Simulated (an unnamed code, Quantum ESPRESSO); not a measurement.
# KMgH3 (Pm-3m): potentials for phonons

Wanted: the same phonon run on KMgH3 (Pm-3m) at several levels.

Main program and level: Quantum ESPRESSO 7.5; DFT LDA, scalar-relativistic, plane waves, GBRV ultrasoft pseudopotentials.

## (1) Set-up

Symmetry: Pm-3m, No. 221, cubic system. Conventional cell: a = 4.025 Å, b = 4.025 Å, c = 4.025 Å, α = 90.00°, β = 90.00°, γ = 90.00°. Nearest to K lie 12 H at 2.85 Å. Nearest to Mg lie 6 H at 2.01 Å. H has 2 Mg at 2.01 Å and 8 H at 2.85 Å and 4 K at 2.85 Å nearest. Farther neighbours are not listed.

## (2) A first look

A cheap run with smearing and empty bands tells whether the crystal has a gap, which decides between fixed occupations and smearing later on.

Input file probe.in:

```
&CONTROL
  calculation = 'scf'
  prefix      = 'x'
  outdir      = './tmp'
  pseudo_dir  = './pseudo'
  tprnfor     = .true.
  tstress     = .true.
  verbosity   = 'high'
/
&SYSTEM
  ibrav       = 1
  celldm(1)   = 7.60614765
  nat         = 5
  ntyp        = 3
  ecutwfc     = 45.0
  ecutrho     = 270.0
  occupations = 'smearing'
  smearing    = 'gaussian'
  degauss     = 0.01
/
&ELECTRONS
  conv_thr         = 1.0d-07
  mixing_beta      = 0.7
  electron_maxstep = 100
/
ATOMIC_SPECIES
 K      39.0983  K.upf
 Mg     24.3050  Mg.upf
 H       1.0080  H.upf
ATOMIC_POSITIONS crystal
 K      0.000000000   0.000000000   0.000000000
 Mg     0.500000000   0.500000000   0.500000000
 H      0.000000000   0.500000000   0.500000000
 H      0.500000000   0.000000000   0.500000000
 H      0.500000000   0.500000000   0.000000000
K_POINTS automatic
 4 4 4 0 0 0
```

The run is started by

```console
$ OMP_NUM_THREADS=1 mpirun -n 4 pw.x -nk 4 -in probe.in > probe.out
```

Log:

```text
[banners, grids, parts of the stress and lines that vanish by symmetry left out]
Program PWSCF v.7.5
     bravais-lattice index     =            1
     lattice parameter (alat)  =       7.6061  a.u.
[...]
kinetic-energy cutoff     =      45.0000  Ry
     charge density cutoff     =     270.0000  Ry
     scf convergence threshold =      1.0E-07
[...]
Exchange-correlation=  SLA  PZ   NOGX NOGC
                           (   1   1   0   0   0   0   0)
[...]
48 Sym. Ops., with inversion, found
[...]
(     0          1          0      )
                  (     0          0          1      )
[...]
(  0.0000000  1.0000000  0.0000000 )
                  (  0.0000000  0.0000000  1.0000000 )
[...]
(     0         -1          0      )
                  (     0          0          1      )
[...]
( -1.0000000  0.0000000  0.0000000 )
                  (  0.0000000  1.0000000  0.0000000 )
[...]
number of k points=    10  Gaussian smearing, width (Ry)=  0.0100
[...]
End of self-consistent calculation
[...]
the Fermi energy is     4.2361 ev
!    total energy              =    -185.58688567 Ry
[...]
convergence has been achieved in   6 iterations
[...]
atom    1 type  1   force =     0.00000000    0.00000000    0.00000000
     atom    2 type  2   force =     0.00000000    0.00000000    0.00000000
     atom    3 type  3   force =     0.00000000    0.00000000    0.00000000
     atom    4 type  3   force =     0.00000000    0.00000000    0.00000000
     atom    5 type  3   force =     0.00000000    0.00000000    0.00000000
[...]
Total force =     0.000000     Total SCF correction =     0.000000
[...]
total   stress  (Ry/bohr**3)                   (kbar)     P=      -31.45
[...]
XML data file, charge density, pseudopotentials, collected wavefunctions

   JOB DONE.
```

Run time: 2.9 s. Hardware: 4 MPI ranks of Arm Neoverse V2, shared host.

Read from the output:

```yaml
volume_per_atom: 13.04 Å³
pressure: -3.145 GPa
gap_on_the_k_mesh: 2.055 eV
```

A gap of 2.1 eV opens on this mesh, so the crystal is taken as an insulator; the start stands at -3.1 GPa.

## (3) Relaxation

Frequencies change by per cents with a per cent of volume, so the structure is first brought to rest at this level of theory.

Input file relax.in:

```
&CONTROL
  calculation   = 'vc-relax'
  prefix        = 'x'
  outdir        = './tmp'
  pseudo_dir    = './pseudo'
  tprnfor       = .true.
  tstress       = .true.
  forc_conv_thr = 2.0d-05
  etot_conv_thr = 1.0d-07
  nstep         = 40
/
&SYSTEM
  ibrav       = 1
  celldm(1)   = 7.60614765
  nat         = 5
  ntyp        = 3
  ecutwfc     = 45.0
  ecutrho     = 270.0
  occupations = 'fixed'
  nbnd        = 13
/
&ELECTRONS
  conv_thr         = 1.0d-11
  mixing_beta      = 0.7
  electron_maxstep = 100
/
&IONS
/
&CELL
  press_conv_thr = 0.1
/
ATOMIC_SPECIES
 K      39.0983  K.upf
 Mg     24.3050  Mg.upf
 H       1.0080  H.upf
ATOMIC_POSITIONS crystal
 K      0.000000000   0.000000000   0.000000000
 Mg     0.500000000   0.500000000   0.500000000
 H      0.000000000   0.500000000   0.500000000
 H      0.500000000   0.000000000   0.500000000
 H      0.500000000   0.500000000   0.000000000
K_POINTS automatic
 6 6 6 0 0 0
```

The run is started by

```console
$ OMP_NUM_THREADS=1 mpirun -n 4 pw.x -nk 4 -in relax.in > relax.out
```

Log:

```text
[banners, grids, parts of the stress and lines that vanish by symmetry left out]
[banner, memory and clock lines left out]
Program PWSCF v.7.5

[...]
kinetic-energy cutoff     =      45.0000  Ry
     charge density cutoff     =     270.0000  Ry
     scf convergence threshold =      1.0E-11
[...]
energy convergence thresh.=      1.0E-07
     force convergence thresh. =      2.0E-05
     press convergence thresh. =      1.0E-01
     Exchange-correlation=  SLA  PZ   NOGX NOGC
                           (   1   1   0   0   0   0   0)
[...]
48 Sym. Ops., with inversion, found
[...]
number of k points=    20
[...]
c_bands:  1 eigenvalues not converged
[...]
End of self-consistent calculation
[...]
highest occupied, lowest unoccupied level (ev):     2.9197    4.9746
!    total energy              =    -185.58690929 Ry
[...]
convergence has been achieved in  13 iterations
[...]
atom    1 type  1   force =     0.00000000    0.00000000    0.00000000
     atom    2 type  2   force =     0.00000000    0.00000000    0.00000000
     atom    3 type  3   force =     0.00000000    0.00000000    0.00000000
     atom    4 type  3   force =     0.00000000    0.00000000    0.00000000
     atom    5 type  3   force =     0.00000000    0.00000000    0.00000000
     Total force =     0.000000     Total SCF correction =     0.000000
[...]
total   stress  (Ry/bohr**3)                   (kbar)     P=      -31.47
[...]
number of bfgs steps    =   0
[...]
CELL_PARAMETERS (alat=  7.60614765)
[...]
ATOMIC_POSITIONS (crystal)
K                0.0000000000        0.0000000000        0.0000000000
Mg               0.5000000000        0.5000000000        0.5000000000
H                0.0000000000        0.5000000000        0.5000000000
H                0.5000000000        0.0000000000        0.5000000000
[...]
New effective cutoffs (rho, wfc):  272.45   45.48
[...]
End of self-consistent calculation
[...]
highest occupied, lowest unoccupied level (ev):     3.0338    5.1404
!    total energy              =    -185.58829126 Ry
[...]
convergence has been achieved in   6 iterations
[...]
atom    1 type  1   force =     0.00000000    0.00000000    0.00000000
     atom    2 type  2   force =     0.00000000    0.00000000    0.00000000
     atom    3 type  3   force =     0.00000000    0.00000000    0.00000000
     atom    4 type  3   force =     0.00000000    0.00000000    0.00000000
     atom    5 type  3   force =     0.00000000    0.00000000    0.00000000
     Total force =     0.000000     Total SCF correction =     0.000000
[...]
total   stress  (Ry/bohr**3)                   (kbar)     P=      -26.37
[...]
number of bfgs steps    =   1
[...]
WARNING: bfgs curvature condition failed, Theta= 0.965
[...]
CELL_PARAMETERS (alat=  7.60614765)
[...]
ATOMIC_POSITIONS (crystal)
[...]
New effective cutoffs (rho, wfc):  276.90   46.23
[...]
End of self-consistent calculation
[...]
highest occupied, lowest unoccupied level (ev):     3.2093    5.3959
!    total energy              =    -185.58985277 Ry
[...]
convergence has been achieved in   8 iterations
[...]
atom    1 type  1   force =     0.00000000    0.00000000    0.00000000
     atom    2 type  2   force =     0.00000000    0.00000000    0.00000000
[...]
ATOMIC_POSITIONS (crystal)
[...]
New effective cutoffs (rho, wfc):  285.78   47.71
[...]
End of self-consistent calculation
[...]
highest occupied, lowest unoccupied level (ev):     3.5632    5.9118
!    total energy              =    -185.59107325 Ry
[...]
convergence has been achieved in   7 iterations
[...]
Total force =     0.000000     Total SCF correction =     0.000000
[...]
total   stress  (Ry/bohr**3)                   (kbar)     P=        0.25
[...]
number of bfgs steps    =   4
[...]
CELL_PARAMETERS (alat=  7.60614765)
[...]
ATOMIC_POSITIONS (crystal)
[...]
New effective cutoffs (rho, wfc):  285.67   47.69
[...]
End of self-consistent calculation
[...]
highest occupied, lowest unoccupied level (ev):     3.5586    5.9051
!    total energy              =    -185.59107345 Ry
[...]
convergence has been achieved in   5 iterations
[...]
Total force =     0.000000     Total SCF correction =     0.000000
[...]
total   stress  (Ry/bohr**3)                   (kbar)     P=       -0.00
[...]
number of bfgs steps    =   5
[...]
small trust_radius: resetting bfgs history
[...]
CELL_PARAMETERS (alat=  7.60614765)
[...]
ATOMIC_POSITIONS (crystal)
[...]
New effective cutoffs (rho, wfc):  285.67   47.69
[...]
End of self-consistent calculation
[...]
highest occupied, lowest unoccupied level (ev):     3.5586    5.9051
!    total energy              =    -185.59107345 Ry
[...]
convergence has been achieved in   2 iterations
[...]
atom    3 type  3   force =     0.00000000    0.00000000    0.00000000
     atom    4 type  3   force =     0.00000000    0.00000000    0.00000000
     atom    5 type  3   force =     0.00000000    0.00000000    0.00000000
     Total force =     0.000000     Total SCF correction =     0.000000
[...]
total   stress  (Ry/bohr**3)                   (kbar)     P=       -0.00
[...]
bfgs converged in   7 scf cycles and   6 bfgs steps
[...]
End of BFGS Geometry Optimization
     Final enthalpy           =    -185.5910734467 Ry
     File ./tmp/x.bfgs deleted, as requested
[...]
CELL_PARAMETERS (alat=  7.60614765)
[...]
ATOMIC_POSITIONS (crystal)
[...]
H                0.5000000000        0.0000000000        0.5000000000
H                0.5000000000        0.5000000000        0.0000000000
[...]
Final scf calculation at the relaxed structure.
[...]
kinetic-energy cutoff     =      45.0000  Ry
     charge density cutoff     =     270.0000  Ry
     scf convergence threshold =      1.0E-13
[...]
press convergence thresh. =      1.0E-01
     Exchange-correlation=  SLA  PZ   NOGX NOGC
                           (   1   1   0   0   0   0   0)
[...]
48 Sym. Ops., with inversion, found
[...]
number of k points=    20
[...]
c_bands:  1 eigenvalues not converged
     c_bands:  1 eigenvalues not converged
     c_bands:  2 eigenvalues not converged
     c_bands:  2 eigenvalues not converged
     c_bands:  1 eigenvalues not converged
[...]
End of self-consistent calculation
[...]
highest occupied, lowest unoccupied level (ev):     3.5587    5.9053
!    total energy              =    -185.59070532 Ry
[...]
convergence has been achieved in  14 iterations
[...]
atom    1 type  1   force =     0.00000000    0.00000000    0.00000000
     atom    2 type  2   force =     0.00000000    0.00000000    0.00000000
     atom    3 type  3   force =     0.00000000    0.00000000    0.00000000
     atom    4 type  3   force =     0.00000000    0.00000000    0.00000000
     atom    5 type  3   force =     0.00000000    0.00000000    0.00000000
     Total force =     0.000000     Total SCF correction =     0.000000
[...]
total   stress  (Ry/bohr**3)                   (kbar)     P=       -1.23
[...]
XML data file, charge density, pseudopotentials, collected wavefunctions
```

Elapsed: 23 s, on 4 MPI ranks; 90 s of CPU time.

Step by step:

| step | energy less that of the first step (eV) | largest force (eV/Å) | pressure (GPa) | volume (Å³) |
| --- | --- | --- | --- | --- |
| 1 | 0.0000 | 0.0000 | -3.15 | 65.21 |
| 2 | -0.0188 | 0.0000 | -2.64 | 64.17 |
| 3 | -0.0400 | 0.0000 | -1.81 | 62.63 |
| 4 | -0.0559 | 0.0000 | -0.41 | 60.36 |
| 5 | -0.0567 | 0.0000 | 0.03 | 59.73 |
| 6 | -0.0567 | 0.0000 | 0.00 | 59.77 |
| 7 | -0.0567 | 0.0000 | 0.00 | 59.77 |
| 8 | -0.0516 | 0.0000 | -0.12 | 59.77 |

| conventional cell, symmetrised | before | after | change |
| --- | --- | --- | --- |
| a (Å) | 4.025 | 3.910 | -2.9 % |
| b (Å) | 4.025 | 3.910 | -2.9 % |
| c (Å) | 4.025 | 3.910 | -2.9 % |
| volume (Å³/atom) | 13.04 | 11.95 | -8.3 % |

Final coordinates:

```cif
data_structure
_symmetry_space_group_name_H-M 'P 1'
_symmetry_Int_Tables_number 1
_cell_length_a 3.9098
_cell_length_b 3.9098
_cell_length_c 3.9098
_cell_angle_alpha 90.000
_cell_angle_beta 90.000
_cell_angle_gamma 90.000
_cell_volume 59.77
loop_
_atom_site_label
_atom_site_type_symbol
_atom_site_fract_x
_atom_site_fract_y
_atom_site_fract_z
_atom_site_occupancy
K1 K 0.00000 0.00000 0.00000 1
Mg2 Mg 0.50000 0.50000 0.50000 1
H3 H 0.00000 0.50000 0.50000 1
H4 H 0.50000 0.00000 0.50000 1
H5 H 0.50000 0.50000 0.00000 1
```

The last row of the table of steps is pw.x's closing run on a basis chosen anew for the final cell, so its energy can jump.

Numbers from this step:

```yaml
volume_per_atom: 11.95 Å³
pressure: -0.123 GPa
gap_on_the_k_mesh: 2.347 eV
```

The volume changes by -8.3 % from the cell with which this run began.

## (4) Self-consistent run for the response

Perturbation theory inherits every error of the wavefunctions, so the threshold is set near the limit of the arithmetic. With a gap, occupations are fixed, which also allows the response to an electric field.

Input file scf.in:

```
&CONTROL
  calculation = 'scf'
  prefix      = 'x'
  outdir      = './tmp'
  pseudo_dir  = './pseudo'
  tprnfor     = .true.
  tstress     = .true.
/
&SYSTEM
  ibrav       = 1
  celldm(1)   = 7.38835864
  nat         = 5
  ntyp        = 3
  ecutwfc     = 45.0
  ecutrho     = 270.0
  occupations = 'fixed'
  nbnd        = 13
/
&ELECTRONS
  conv_thr         = 1.0d-12
  mixing_beta      = 0.7
  electron_maxstep = 100
/
ATOMIC_SPECIES
 K      39.0983  K.upf
 Mg     24.3050  Mg.upf
 H       1.0080  H.upf
ATOMIC_POSITIONS crystal
 K      0.000000000   0.000000000   0.000000000
 Mg     0.500000000   0.500000000   0.500000000
 H      0.000000000   0.500000000   0.500000000
 H      0.500000000   0.000000000   0.500000000
 H      0.500000000   0.500000000   0.000000000
K_POINTS automatic
 6 6 6 0 0 0
```

The run is started by

```console
$ OMP_NUM_THREADS=1 mpirun -n 4 pw.x -nk 4 -in scf.in > scf.out
```

Log:

```text
[banners, grids, parts of the stress and lines that vanish by symmetry left out]
[banner, memory and clock lines left out]
Program PWSCF v.7.5

[...]
kinetic-energy cutoff     =      45.0000  Ry
     charge density cutoff     =     270.0000  Ry
     scf convergence threshold =      1.0E-12
[...]
Exchange-correlation=  SLA  PZ   NOGX NOGC
                           (   1   1   0   0   0   0   0)
[...]
48 Sym. Ops., with inversion, found
[...]
number of k points=    20
[...]
End of self-consistent calculation
[...]
highest occupied, lowest unoccupied level (ev):     3.5587    5.9053
!    total energy              =    -185.59070532 Ry
[...]
convergence has been achieved in  14 iterations
[...]
atom    1 type  1   force =     0.00000000    0.00000000    0.00000000
     atom    2 type  2   force =     0.00000000    0.00000000    0.00000000
     atom    3 type  3   force =     0.00000000    0.00000000    0.00000000
     atom    4 type  3   force =     0.00000000    0.00000000    0.00000000
     atom    5 type  3   force =     0.00000000    0.00000000    0.00000000
     Total force =     0.000000     Total SCF correction =     0.000000
[...]
total   stress  (Ry/bohr**3)                   (kbar)     P=       -1.23
[...]
XML data file, charge density, pseudopotentials, collected wavefunctions
```

Run time: 4.2 s. Hardware: 4 MPI ranks.

The cell stands at -0.12 GPa, close enough for phonons.

(Part 1 of 4 ends here.)

[Host names and launcher messages were left out of these logs when they were recorded.]

[Logs are printed without paths, hosts, clocks, repeated set-up lines and the standing remarks that a program may print on its own settings, such as how far it seeks lower states.]

[Hosts, paths, dates, database ids (printed as entryN), source tags and the programs' standing remarks are cut or masked in the printed files.]
